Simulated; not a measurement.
# SiC (P6_3mc): V_C (site 2), q = 0, part 2 of 2

How does the lattice of SiC (P6_3mc) respond to V_C (site 2) at charge 0, and which states lie at the filling edge? The model is a cell of 108 host atoms with 1 C taken out.

Plane-wave PAW DFT, r2SCAN and PBEsol; relaxation and single points of a defect supercell.

So far: Set-up; Geometry, r2SCAN.

## (3) Single point on the relaxed structure

Level of this step: plane-wave PAW DFT, r2SCAN; single point of a neutral defect supercell on the structure relaxed with r2SCAN; PAW set soft_1.

The relaxed structure is kept and the sampling changed to a 2×2×2 shifted mesh. This run also reports how far each state near the gap is spread, and the spin density at the nuclei.

The sampling is now a 2×2×2 shifted mesh.

File q0_M2.point/input.yaml:

```yaml
crystal:
  checkpoint: "../q0_M2.relax.run"
  host: checkpoint
basis:
  ecutwfc: 500
  xc_grid: 2
hamiltonian:
  xc: r2scan
  pseudopotentials: { kind: paw, paw: { folder: soft_1 } }
kpoints:
  mp_grid: { grid: [2, 2, 2], shift: [0.5, 0.5, 0.5] }
magnetization:
  spin_polarized: true
  initial_magnetization: 2
  spin_locking: { lock_magnetization: hard }
scf:
  occupations: { method: fermi_dirac, width: 0.01 }
  max_iter: 80
output:
  forces: true
  eigenvalues: true
  charged_corrections:
    epsilon: [7.09, 7.09, 7.35]
    static_epsilon: [10.43, 10.43, 10.95]
    defect_position: [0.666667, 0.666667, 0.374367]
  eigenstates: { localisation: true }
  populations: true
  efg: {}
  band_densities: [{ bands: [v1, v1] }, { bands: [c1, c1] }]
  write_density: true
  write_potential: true
  volumetric_format: npy
checkpoint:
  read: "../q0_M2.relax.run"
  write: "../q0_M2.point.run"
  compress: false
  write_wavefunctions: false
  write_every: 100000
```

On the command line:

```
> dft run input.yaml --threads 8 --pin off --max-ram 15073MiB --backend cpu --events-out ev --progress --plain --runs-dir out
```

Numbers of over 12 decimals in the logs are rounded to 6 here.

The program printed:

```text
[...]
crystal.checkpoint: the structure is that of <dir>, a `relax` run, at its step 7: its result, under r2scan at a charge of 0 e; 107 atoms read, 0 with a starting moment; crystal.structure_sha256 for this input is
[...]
Crystal: 107 atoms, lattice volume = 1116.095 Å³
Basis set: ecut = 500 eV, 28399 PW (Γ), exchange–correlation on 144×144×240 points (8 copies of the dense FFT grid, shifted against one another)
Bands: 322, of which v1, the nominal top of the filled ones, is band 214 counted from 1 (213 counted from 0)
Symmetry: 1 space group operations
[...]
k-points: 4 of 8 (time reversal used)
[...]
Stability of the state it starts from, as read at its close in the collinear treatment: not read, because the mixer in use, unlike msr1, does not test its closes by its own steps (another_mixer); its run was given moments
Starting moments: Σ|m| = 2 μB on 107 of 107 sites; this step starts from the density that it was given
[...]
SCF iter  11: F=-47875.007896 eV  HF=-47875.007896 eV  |F-HF|=4.73e-10  |Δ(HF+E_count)|=   6.98e-9  Δρ=6.09e-7 (↑5.08e-7 ↓6.09e-7)  dr2=1.12e-8  dr2_τ=3.98e-11  dr2_m=5.15e-10  M=2.000 μB ∫|m|=2.177 μB  ethr=1.12e-11  ⟨swp⟩=8.0  Hψ=12586  notcnv=0
SCF 1 converged in 11 iterations: F = -47875.007896 eV  dr2 = 1.12e-8
[...]
this state was not tested for a lower state beside it, because the mixer in use, unlike msr1, does not test its closes by its own steps (another_mixer; see scf.mixing.algorithm and scf.lower_state_search)
SCF converged after 11 iterations
Magnetization: 2.0000 μB (215.0000 up, 213.0000 down)
Absolute magnetization: 2.1824 μB (∫|ρ↑−ρ↓|, with the PAW one-centre terms)
[...]
Per-site moments (μB) at R_I (Å): [(4.854081170462066e-5, 0.776650), (0.010867, 0.771024), (0.000402007, 0.776821), [... 104 left out ...]
Free energy (F): -47875.007896 eV
[...]
Internal energy: -47875.007896 eV  (E = F + TS)
E sigma→0 (E₀):  -47875.007896 eV
Fermi energy:    11.420649 (↑ 11.424962, ↓ 10.447995) eV
[...]
--- Forces (eV/Å), atoms counted from 1 ---
  atom   1  Si     0.04630120    -0.02483354     0.03582083
  atom   2  Si     0.06815705    -0.03674122    -0.06310928
  [... 29 atoms left out ...]
  atom  32  C      0.08119679    -0.01902219    -0.02715394
  [... 17 atoms left out ...]
  atom  50  Si    -0.02523203    -0.04435187    -0.08986706
  [... 7 atoms left out ...]
  atom  58  C      0.05551301    -0.04846328    -0.07465648
  [... 3 atoms left out ...]
  atom  62  Si    -0.01994723    -0.00501713    -0.02237635
  [... 5 atoms left out ...]
  atom  68  C      0.04707297    -0.04391652    -0.02034292
  [... 2 atoms left out ...]
  atom  71  C     -0.03263296     0.01652241    -0.02874066
  [... 8 atoms left out ...]
  atom  80  C      0.06618337    -0.02416092    -0.02208881
  [... 11 atoms left out ...]
  atom  92  C      0.05092343    -0.06073684    -0.02033439
  [... 5 atoms left out ...]
  atom  98  Si     0.02398650     0.02637636    -0.07103464
  [... 2 atoms left out ...]
  atom 101  Si     0.01310566    -0.00810188     0.09053588
  [... 6 atoms left out ...]
  max |Σ_I F_I| component: 9.21e-2 eV/Å
--- PAW observables at the nuclei: V_zz in 10²¹ V/m², potentials from the cell's mean, atoms counted from 1 ---
  [... 62 lines on atoms farther from the defect left out ...]
  atom  32  C  V_zz =    +0.942775   η = 0.3111   by run symmetry: allowed
            electrostatic potential = -418.212182 V   contact ρ = 865.659814 e/Å³   contact ρ_s (e/Å³): all electrons +0.049169, valence +0.055807
  [... 34 lines on atoms farther from the defect left out ...]
  atom  50  Si V_zz =    +2.650224   η = 0.5927   by run symmetry: allowed
[...]
atom  58  C  V_zz =    +0.461116   η = 0.2526   by run symmetry: allowed
[...]
atom  62  Si V_zz =    +3.875567   η = 0.2650   by run symmetry: allowed
[...]
atom  68  C  V_zz =    +0.882983   η = 0.3795   by run symmetry: allowed
[...]
atom  71  C  V_zz =    +0.690270   η = 0.3388   by run symmetry: allowed
[...]
atom  80  C  V_zz =    +0.897961   η = 0.3759   by run symmetry: allowed
[...]
atom  92  C  V_zz =    +0.958223   η = 0.3074   by run symmetry: allowed
[...]
atom  98  Si V_zz =    +2.623726   η = 0.6002   by run symmetry: allowed
[...]
atom 101  Si V_zz =    +1.468852   η = 0.5765   by run symmetry: allowed
[...]
--- Band table (eV; the first three rows and the last of 8) ---
[...]
[... further k-points left out ...]
--- Löwdin populations: 107 sites ---
  site symbol       q [e]    m [muB]
     0     Si      2.9325     0.0002
     1     Si      2.9215     0.0234
  [... 29 atoms left out ...]
    31      C      4.9492     0.0088
  [... 17 atoms left out ...]
    49     Si      3.2410     0.3292
  [... 7 atoms left out ...]
    57      C      4.9532     0.0312
  [... 3 atoms left out ...]
    61     Si      3.2067     0.1840
  [... 5 atoms left out ...]
    67      C      4.9558     0.0308
  [... 2 atoms left out ...]
    70      C      4.9454     0.0049
  [... 8 atoms left out ...]
    79      C      4.9556     0.0301
  [... 11 atoms left out ...]
    91      C      4.9490     0.0087
  [... 5 atoms left out ...]
    97     Si      3.2421     0.3366
  [... 2 atoms left out ...]
   100     Si      3.2942     0.4637
  [... 6 atoms left out ...]
  spilling = 0.010319 (of n_electrons = 428.000000)
--- Band densities, each state counted as filled ---
  window                                       electrons  max residual (eV)  cut levels
  bands: [v1, v1]                    1.000000 + 1.000000             3.4e-4           0
  bands: [c1, c1]                    1.000000 + 1.000000             3.6e-4           0
```

It took 8 min on 8 threads of Arm Neoverse N1, shared host; peak memory 11 GiB.

Under r2SCAN at a 2×2×2 shifted mesh the largest force component on this structure is 0.10 eV/Å, so it isn't at rest in these settings.

From eigenstates.tsv, first k-point; energies on the run's zero. The participation number counts the atoms that a state is spread over, of 107; bands count from 0.

```csv
spin,band,energy (eV),occupation,participation,largest share on,share
down,207,8.596,1.00,76.1,C67,0.03
down,208,8.617,1.00,68.9,C59,0.03
down,209,8.776,1.00,72.2,C7,0.03
down,210,8.834,1.00,72.7,C81,0.02
down,211,8.927,1.00,81.1,C24,0.02
down,212,9.017,1.00,79.5,C33,0.02
down,213,11.668,0.00,17.7,Si50,0.14
down,214,11.717,0.00,19.7,Si98,0.13
down,215,11.915,0.00,15.0,Si62,0.18
down,216,12.219,0.00,98.9,Si99,0.02
down,217,12.466,0.00,83.1,Si101,0.04
up,209,8.749,1.00,73.5,C55,0.03
up,210,8.819,1.00,72.1,C81,0.03
up,211,8.898,1.00,77.3,C24,0.02
up,212,8.996,1.00,77.7,C9,0.02
up,213,10.523,1.00,10.0,Si50,0.21
up,214,10.732,1.00,11.0,Si101,0.24
up,215,11.671,0.00,15.2,Si62,0.16
up,216,12.160,0.00,99.8,Si101,0.02
up,217,12.326,0.00,81.5,Si101,0.04
up,218,12.468,0.00,96.8,Si3,0.02
up,219,12.567,0.00,84.4,Si4,0.02
```

Under r2SCAN at the first k-point of a 2×2×2 shifted mesh, the highest filled state is spin up, spread over 11 of 107 atoms, and the lowest empty one, 0.94 eV above it, is spin down, spread over 18 of 107 atoms.

Valence electrons by atom (Löwdin), nearest atoms first, with the excess over far atoms of the same element, which can also hold differences between inequivalent host sites (the log counts sites from 0):

```csv
atom,distance from the centre (Å),electrons,excess
Si62,1.82,3.207,0.264
Si50,1.85,3.241,0.298
Si98,1.86,3.242,0.299
Si101,1.92,3.294,0.352
C92,3.02,4.949,-0.028
C32,3.02,4.949,-0.028
C80,3.06,4.956,-0.021
C68,3.06,4.956,-0.021
```

The largest moments in the atoms' spheres: Si101 0.10, Si98 0.07, Si50 0.07, C56 0.04, C8 0.04, Si62 0.04 μB.

Contact couplings A = (2/3) μ0 ge μB gN μN ρs / (2S h), for each element's most abundant magnetic isotope:

```csv
atom,isotope,distance from the centre (Å),contact spin density (e/Å³),A (MHz)
Si101,29Si,1.92,3.32,-218.5
Si98,29Si,1.86,2.75,-180.8
Si50,29Si,1.85,2.70,-178.1
Si62,29Si,1.82,0.995,-65.5
Si2,29Si,4.74,0.368,-24.3
C56,13C,3.11,0.252,21.0
C8,13C,3.11,0.249,20.8
C68,13C,3.06,0.186,15.5
C105,13C,3.07,0.182,15.1
C58,13C,3.07,0.182,15.1
```

Spin density in the ac plane at fractional y = 0.667, through the centre, with atoms of Si and C within 0.45 Å of it.

Ten even steps from '_' (-0.01 e/Å³) to '@' (0.12 e/Å³), each cell a mean:
```
____________________________________________________
____________________________________________________
____________________________________________________
____________________________________________________
____________________________________________________
____________________________________________________
____________________________________________________
____________________________________________________
____________________________________________________
________________________________........____________
______________________________....::::....__________
________________________________......______________
____________________________..--**%%@@##--..________
____________________________..--**@@@@##==::________
______________..__....______________..::::::..______
__________________....__..--++==..____..::....______
________________________..==**++--::......__________
____________________________........________________
____________________________________________________
____________________________________________________
____________________________________________________
____________________________________________________
____________________________________________________
____________________________________________________
```
Columns run along a (9.2 Å), rows up along c (15.1 Å). Atoms in or near the plane, at fractional coordinates: Si at (0.00, 0.50), Si at (0.00, 0.00), C at (0.00, 0.87), C at (0.00, 0.37), Si at (0.33, 0.50), Si at (0.33, 0.00), C at (0.33, 0.87), C at (0.34, 0.37), Si at (0.67, 0.50), Si at (0.67, 0.00), C at (0.67, 0.87).

Valence density in the ac plane at fractional y = 0.667, through the centre, with atoms of Si and C within 0.45 Å of it. It is the smooth field of the valence electrons, not physical close to the nuclei.

Ten even steps from '0' (0.1 e/Å³) to '9' (1.6 e/Å³), each cell a mean:
```
11110011111100111111100111
64100013553100014542000125
98410137996310148995211259
87421136886311247885211258
11111111111111111111111111
00011100000011000000011000
00123310000133210000233200
00134310000234310001244210
00011100000011100000111100
00001100000011100000011000
11122221111222211111222211
01222221001222221002222221
11110011111100111111100111
53100013553100001111000125
97310136996310000000001269
86321136886321110000011358
11111111111111110000001111
00011100000011100000011000
00123310000133210000233100
00134310000244310001244210
00011100000111100000111100
00011100000011000000011000
11122211111222211111222211
01222221002222221012222220
```
Columns run along a (9.2 Å), rows up along c (15.1 Å). Atoms in or near the plane, at fractional coordinates: Si at (0.00, 0.50), Si at (0.00, 0.00), C at (0.00, 0.87), C at (0.00, 0.37), Si at (0.33, 0.50), Si at (0.33, 0.00), C at (0.33, 0.87), C at (0.34, 0.37), Si at (0.67, 0.50), Si at (0.67, 0.00), C at (0.67, 0.87).

Electrostatic potential energy in the ac plane at fractional y = 0.667, through the centre, with atoms of Si and C within 0.45 Å of it. With pseudopotentials it is smooth inside the atoms' cores, unlike the true potential.

Ten even steps from '0' (-26 eV) to '9' (13 eV), each cell a mean:
```
21589962112799851213899731
57899997557999986568999986
02788983003888971005888850
13776785115776773126766762
99877789999877799999877899
99999999999999999999999999
99988899999988899999988999
99876689999866789999766799
99877789999877789999877899
99999999999999999999999999
46898986446898885447898875
40488851331688840421788722
21589962112799851113799731
57899997557999998788999986
02898883003898899999999840
14776775115875689999877852
99877789999876789999877899
99999999999998999999999999
99988899999988899999888999
99876789999866789998766899
99877789999877889998877899
99999999999999999999999999
46899986447899985457899875
41489851331688831412788722
```
Columns run along a (9.2 Å; values clipped at the 3rd and 97th percentile), rows up along c (15.1 Å). Atoms in or near the plane, at fractional coordinates: Si at (0.00, 0.50), Si at (0.00, 0.00), C at (0.00, 0.87), C at (0.00, 0.37), Si at (0.33, 0.50), Si at (0.33, 0.00), C at (0.33, 0.87), C at (0.34, 0.37), Si at (0.67, 0.50), Si at (0.67, 0.00), C at (0.67, 0.87).

## (4) Single point, PBEsol

PBEsol on the same structure is run to see how far the result rests on the functional, though not on the errors that semilocal functionals share. This run also reports how far each state near the gap is spread, and the spin density at the nuclei.

q0_M2.pbesol/input.yaml, as its differences from q0_M2.point/input.yaml of step 3:

```diff
@@ -4,7 +4,7 @@
 basis:
-  ecutwfc: 500
+  ecutwfc: 420
   xc_grid: 2
 hamiltonian:
-  xc: r2scan
-  pseudopotentials: { kind: paw, paw: { folder: soft_1 } }
+  xc: pbesol
+  pseudopotentials: { kind: paw, paw: { folder: soft_1 }, xc_functional: pbe }
 kpoints:
@@ -32,5 +32,5 @@
   volumetric_format: npy
+  elf: true
 checkpoint:
-  read: "../q0_M2.relax.run"
-  write: "../q0_M2.point.run"
+  write: "../q0_M2.pbesol.run"
   compress: false
```

The program printed:

```text
[...]
Crystal: 107 atoms, lattice volume = 1116.095 Å³
Basis set: ecut = 420 eV, 21747 PW (Γ), exchange–correlation on 128×128×216 points (8 copies of the dense FFT grid, shifted against one another)
Bands: 322, of which v1, the nominal top of the filled ones, is band 214 counted from 1 (213 counted from 0)
Symmetry: 1 space group operations
[...]
k-points: 4 of 8 (time reversal used)
[...]
Starting moments: Σ|m| = 2 μB on 107 of 107 sites
[...]
SCF iter   1: F=—  HF=-46751.384777 eV  |F-HF|=—  |Δ(HF+E_count)|=         —  Δρ=7.28e-2 (↑7.19e-2 ↓7.28e-2)  dr2=2.91e2  dr2_m=9.10e-2  M=2.000 μB ∫|m|=2.001 μB  β_m=0.30  ethr=3.10e-3  ⟨swp⟩=6.0  Hψ=11872  notcnv=0  defer=596
[...]
site symbol       q [e]    m [muB]
     0     Si      2.9998     0.0005
     1     Si      2.9880     0.0246
[...]
31      C      4.8882     0.0126
[...]
49     Si      3.2890     0.3039
[...]
57      C      4.8921     0.0326
[...]
61     Si      3.2532     0.1752
[...]
67      C      4.8952     0.0332
[...]
70      C      4.8850     0.0093
[...]
79      C      4.8950     0.0324
  [... 11 atoms left out ...]
    91      C      4.8881     0.0124
  [... 5 atoms left out ...]
    97     Si      3.2903     0.3105
  [... 2 atoms left out ...]
   100     Si      3.3360     0.4110
  [... 6 atoms left out ...]
  spilling = 0.009724 (of n_electrons = 428.000000)
--- Band densities, each state counted as filled ---
  window                                       electrons  max residual (eV)  cut levels
  bands: [v1, v1]                    1.000000 + 1.000000             3.3e-4           0
  bands: [c1, c1]                    1.000000 + 1.000000             3.0e-4           0
[key lines of the parts left out:]
SCF converged after 10 iterations
Magnetization: 2.0000 μB (215.0000 up, 213.0000 down)
Free energy (F): -46659.068597 eV
Fermi energy:    11.168967 (↑ 11.280348, ↓ 10.213469) eV
```

It took 5.2 min on 8 threads; peak memory 11 GiB.

Under PBEsol at a 2×2×2 shifted mesh the largest force component on this structure is 0.11 eV/Å, so it isn't at rest in these settings.

Under PBEsol at the first k-point of a 2×2×2 shifted mesh, the highest filled state is spin up, spread over 13 of 107 atoms, and the lowest empty one, 0.40 eV above it, is spin down, spread over 13 of 107 atoms.

The largest moments in the atoms' spheres: Si101 0.08, Si98 0.07, Si50 0.07, C56 0.04, C8 0.04, Si62 0.04 μB.

Contact couplings A = (2/3) μ0 ge μB gN μN ρs / (2S h), for each element's most abundant magnetic isotope:

```csv
atom,isotope,distance from the centre (Å),contact spin density (e/Å³),A (MHz)
Si101,29Si,1.92,2.45,-161.3
Si98,29Si,1.86,2.23,-147.1
Si50,29Si,1.85,2.21,-145.3
Si62,29Si,1.82,0.792,-52.2
Si2,29Si,4.74,0.338,-22.3
```

Spin density in the ac plane at fractional y = 0.667, through the centre, with atoms of Si and C within 0.45 Å of it.

Ten even steps from '0' (0.00 e/Å³) to '9' (0.10 e/Å³), each cell a mean:
```
00000000000000000000000000
00000000000000000000000000
00000000000000000000000000
00000000000000000000000000
00000000000000000000000000
00000000000000000000000000
00000000000000000000000000
00000000000000000000000000
00000000000000000000000000
00000000000000001110000000
00000000000000001221000000
00000000000000000100000000
00000000000000136897300000
00000000000000136997410000
00000000011000000112220000
00000000011013542001220000
00000000000014553211100000
00000000000000111000000000
00000000000000000000000000
00000000000000000000000000
00000000000000000000000000
00000000000000000000000000
00000000000000000000000000
00000000000000000000000000
```
Columns run along a (9.2 Å), rows up along c (15.1 Å). Atoms in or near the plane, at fractional coordinates: Si at (0.00, 0.50), Si at (0.00, 0.00), C at (0.00, 0.87), C at (0.00, 0.37), Si at (0.33, 0.50), Si at (0.33, 0.00), C at (0.33, 0.87), C at (0.34, 0.37), Si at (0.67, 0.50), Si at (0.67, 0.00), C at (0.67, 0.87).

From the caveats of place-levels on the r2SCAN run of this state at a 2×2×2 shifted mesh, each cut to its opening words:

- charge 0 (2 μB): flagged: stability check not made

## (5) Summary of results

```
charge                                                                 : 0
total moment                                                           : 2.00 μB, locked in the input
energy over the lowest state of this charge, uncorrected               : 0.17 eV
energy gained in the first finished relaxation of this state as set up : 3.70 eV, from the randomly displaced start
largest displacement from the ideal sites (r2SCAN)                     : 0.10 Å
atoms nearest to the centre (r2SCAN)                                   : Si 1.82, Si 1.85, Si 1.86, Si 1.92, C 3.02, C 3.02, C 3.06, C 3.06, C 3.07, C 3.07, C 3.07 Å
highest filled state at the first k-point (r2SCAN, 2×2×2 shifted mesh) : spin up, spread over 11 of 107 atoms
lowest empty state at the first k-point (r2SCAN, 2×2×2 shifted mesh)   : 0.94 eV above it, spin down, spread over 18 of 107 atoms
largest contact hyperfine coupling (r2SCAN, 2×2×2 shifted mesh)        : -219 MHz (29Si, Si101)
highest filled state at the first k-point (PBEsol, 2×2×2 shifted mesh) : spin up, spread over 13 of 107 atoms
lowest empty state at the first k-point (PBEsol, 2×2×2 shifted mesh)   : 0.40 eV above it, spin down, spread over 13 of 107 atoms
largest contact hyperfine coupling (PBEsol, 2×2×2 shifted mesh)        : -161 MHz (29Si, Si101)
```

In words: At charge 0 the cell relaxes by 3.70 eV from its start (a figure that depends in part on that start) in its first finished relaxation; after the last one (r2SCAN) atoms stand up to 0.10 Å from the ideal sites; at the first k-point (r2SCAN, 2×2×2 shifted mesh) the highest filled state is spread over 11 of 107 atoms and the lowest empty one lies 0.94 eV above it. place-levels (r2SCAN) holds charge 0 at 0 μB (lowest) and 2 μB (0.17 eV over the lowest), and puts (+1/0) at 1.51 eV and (0/−1) at 2.32 eV above the valence top, with a gap of 2.37 eV. Another run of this charge, with another spin or start, lies 0.17 eV lower under r2SCAN at a 2×2×2 shifted mesh, a margin that sampling or further relaxation can turn. The energy fell by 3.703 eV from the randomly displaced start; against the sites as typed, Si62 ends farthest off, by 0.10 Å, once the mean shift is taken out. Under r2SCAN at a 2×2×2 shifted mesh the largest force component on this structure is 0.10 eV/Å, so it isn't at rest in these settings. Limits (r2SCAN results): r2SCAN makes the gap too small and tends to spread out bound carriers; force components of up to 0.10 eV/Å remain in a run at the final settings.

[Logs are printed without paths, hosts, clocks, repeated set-up lines and the standing remarks that a program may print on its own settings, such as how far it seeks lower states.]

[Hosts, paths, dates, database ids (printed as entryN), source tags and the programs' standing remarks are cut or masked in the printed files.]

[A defect's name tells the site on which it was built; relaxed atoms can leave that site.]

[For some hosts the program warned that the k-mesh of the response run may be too coarse for force constants and the static dielectric constant; such warnings are not shown here.]
